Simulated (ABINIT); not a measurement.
# SnS2 (Berndtite-2T): G0W0 with and without spin-orbit coupling, part 2 of 2

Wanted: the effect of spin-orbit coupling on the quasiparticle gap of SnS2 (Berndtite-2T).

ABINIT 10.8.3; PBE and many-body steps on it, plane waves. Known limits of the many-body steps: not at the basis limit; screening head approximate; no spin-orbit coupling in some runs; coarse k mesh.

So far. Step 4 (Scalar-relativistic): The gap on the mesh goes from 1.90 eV to 2.79 eV, a correction of +0.89 eV. Step 5 (Empty states on the mesh, 3×3×2 mesh, 168 bands): On this mesh the gap is 1.900 eV.

The database entry behind the starting cell differs from later determinations by our own check (c about 0.5 % short), so it need not match the best structure at ambient conditions.

## (7) With spin-orbit coupling

This step: G0W0 on PBE with spin-orbit coupling, plane waves, norm-conserving pseudopotentials.

The input, run.abi:

```
acell 3*1.0 Angstrom
rprim 
  3.639000000016 -0.000000000004 0.000000000000
  -1.819500000005 3.151466444388 0.000000000000
  0.000000000000 0.000000000000 5.868000000000
ntypat 2
znucl 50 16
natom 3
typat 1 2 2
xred 
  0.000000000000 0.000000000000 0.000000000000
  0.333333333333 0.666666666667 0.250000000000
  0.666666666667 0.333333333333 0.750000000000
pp_dirpath "pseudos"
pseudos "Sn.upf, S.upf"
ecut 38
nspinor 2
ngkpt 3 3 2
nshiftk 1
shiftk 0 0 0
kptopt 1
chksymbreak 0
istwfk *1
occopt 1
irdwfk 1
optdriver 4
nband 154
gwcalctyp 0
ecutsigx 38
symsigma 0
nkptgw 2
kptgw 
  0.0000000000 0.0000000000 0.0000000000
  0.3333333333 0.0000000000 0.5000000000
bdgw 
  31 38
  31 38
ecuteps 4.4
irdscr 1
ppmodel 1
indata_prefix "in"
outdata_prefix "out"
tmpdata_prefix "tmp"
```

Launch:

```bash
$ OMP_NUM_THREADS=1 mpirun -n 4 abinit run.abi > log
```

Numbers of over 12 decimals in the logs are rounded to 6 here.

What it wrote:

```text
.Version 10.8.3 of ABINIT. v10.8.2 released Aug 2026.

 Symmetries : space group P-3 m 1 (#164); Bravais hP (primitive hexag.)
[... echo of the input left out ...]
== DATASET  1 ==================================================================
-   mpi_nproc: 4, omp_nthreads: 1 (-1 if OMP is not activated)

--- !DatasetInfo
iteration_state: {dtset: 1, }
dimensions: {natom: 3, nkpt: 6, mband: 154, nsppol: 1, nspinor: 2, nspden: 1, mpw: 5155, }
cutoff_energies: {ecut:  38.0, pawecutdg:  -1.0, }
electrons: {nelect:   3.40000000E+01, charge:   0.00000000E+00, occopt:   1.00000000E+00, tsmear:   1.00000000E-02, }

 SIGMA: Calculation of the GW corrections

 Based on a program developped by R.W. Godby, V. Olevano, G. Onida, and L. Reining.
 Incorporated in ABINIT by V. Olevano, G.-M. Rignanese, and M. Torrent.
.Using double precision arithmetic ; gwpc =  8

[... cell and pseudopotentials left out ...]
--------------------------------------------------------------------------------

 ==== K-mesh for the wavefunctions ====
 Number of points in the irreducible wedge :     6
[... list of points left out ...]
 Together with 12 symmetry operations and time-reversal symmetry
 yields    18 points in the full Brillouin Zone.

 ==== Q-mesh for screening function ====
 Number of points in the irreducible wedge :     6
[... list of points left out ...]
 Together with 12 symmetry operations and time-reversal symmetry
 yields    18 points in the full Brillouin Zone.

 vcoul_init : cutoff-mode = AUXILIARY_FUNCTION
 q-points for optical limit:   1
     1)      0.000010    0.000020    0.000030
 setmesh: FFT mesh size selected  =    36x   36x   64
          total number of points  =        82944

 Number of electrons calculated from density =   34.0000; Expected =   34.0000
[...]
number of omega for Sigma on real axis              0
 max omega for Sigma on real axis  [eV]           0.00
 zcut for avoiding poles [eV]                     0.10

 EPSILON^-1 parameters (SCR file):
 dimension of the eps^-1 matrix on file            197
 dimension of the eps^-1 matrix used               197
 number of plane-waves for wavefunctions          5155
 number of bands                                   154
 number of q-points in IBZ                           6
 number of frequencies                               2
 number of real frequencies                          1
 number of imag frequencies                          1

 matrix elements of self-energy operator (all in [eV])

 Perturbative Calculation

--- !SelfEnergy_ee
iteration_state: {dtset: 1, }
kpoint     : [   0.000,    0.000,    0.000, ]
spin       : 1
KS_gap     :    1.966
QP_gap     :    2.878
Delta_QP_KS:    0.912
data: !SigmaeeData |
     Band     E0 <VxcDFT>   SigX SigC(E0)      Z dSigC/dE  Sig(E)    E-E0       E
       31   4.503 -13.669 -16.304   2.429   0.775  -0.290 -13.829  -0.160   4.343
       32   4.503 -13.669 -16.304   2.429   0.775  -0.290 -13.829  -0.160   4.343
       33   4.873 -13.522 -16.111   2.370   0.776  -0.289 -13.692  -0.170   4.702
[...]
--- !SelfEnergy_ee
iteration_state: {dtset: 1, }
kpoint     : [   0.333,    0.000,    0.500, ]
spin       : 1
KS_gap     :    2.447
QP_gap     :    3.360
Delta_QP_KS:    0.913
data: !SigmaeeData |
     Band     E0 <VxcDFT>   SigX SigC(E0)      Z dSigC/dE  Sig(E)    E-E0       E
[...]
37   9.827 -11.059  -6.314  -3.999   0.808  -0.237 -10.456   0.602  10.429
       38   9.827 -11.059  -6.314  -3.999   0.808  -0.237 -10.456   0.602  10.429

== END DATASET(S) ==============================================================
================================================================================

 -outvars: echo values of variables after computation  --------
           etotal      0.0000000000E+00
            nband         154
             nkpt           6
          spgroup         164
 [... the other variables as echoed above ...]

 Calculation completed.
```

Wall time 60 s (4 MPI ranks of Arm Neoverse V1, shared host); peak memory 1.3 GiB; 4 min of CPU time.

This step gave:

```yaml
g0w0_gap_on_the_points_computed: 2.789 eV
starting_gap_on_the_mesh: 1.900 eV
k_of_the_valence_top: 0, 0, 0
k_of_the_conduction_bottom: 0.3333, 0, 0.5
z_at_the_valence_top: 0.776
z_at_the_conduction_bottom: 0.801
least_direct_g0w0_gap_on_the_computed_points: 2.879 eV
```

Against G0W0 in ABINIT (3×3×2 mesh, 77 bands, screening to 119.7 eV, Godby-Needs plasmon pole), the gap moves by −0.003 eV.

## (8) The runs together

Times are wall times on 4 MPI ranks of Arm Neoverse V1, shared host, good to a factor of about two. A run's time includes the screening step that it read.

```
                     run   mesh  bands  screening cutoff (eV)  DFT gap (eV)  gap on the mesh (eV)  direct (eV)  ε∞ used     time
     scalar-relativistic  3×3×2     77                  119.7         1.903                 2.792        2.880    12.25     17 s
with spin-orbit coupling  3×3×2    154                  119.7         1.900                 2.789        2.879    12.27  2.3 min
```

## (9) What came out

```json
{"scalar-relativistic": "2.792 eV", "with spin-orbit coupling": "2.789 eV", "known limits": "not at the basis limit; screening head approximate; no spin-orbit coupling in some runs; coarse k mesh"}
```

With spin-orbit coupling: −0.003 eV against scalar-relativistic. Bands and cutoff are finite, so the gap is not at the basis limit. The miss can reach some tenths of an eV and take either sign; the mesh is an error of its own. In the G0W0 runs levels were corrected at 2 k points alone, so a gap called «on the mesh» is the least over those, and an edge elsewhere would be missed. The 3×3×2 mesh is coarse for this cell, which bears on the long-range parts of exchange and screening. The long-wavelength limit of the screening leaves out the non-local commutator, which shifts ε∞.

[Paths, hosts, dates, memory and timing lines, banners, echoed tables and standing remarks are left out of the program output.]

[Logs are printed without paths, hosts, clocks, repeated set-up lines and the standing remarks that a program may print on its own settings, such as how far it seeks lower states.]

[Runs of the session that timed out or met a known fault of the program may be left out.]

[Hosts, paths, dates, database ids (printed as entryN), source tags and the programs' standing remarks are cut or masked in the printed files.]

[G0W0 gaps are taken among the corrected bands and points alone; a level outside them can change the order at an edge.]

[Where the unnamed code stands beside ABINIT at settings called matched, ABINIT's density can come from a denser mesh and the files from another edition; pairs whose starting gaps differed by over 0.03 eV were left out, so agreement reads better than it is.]
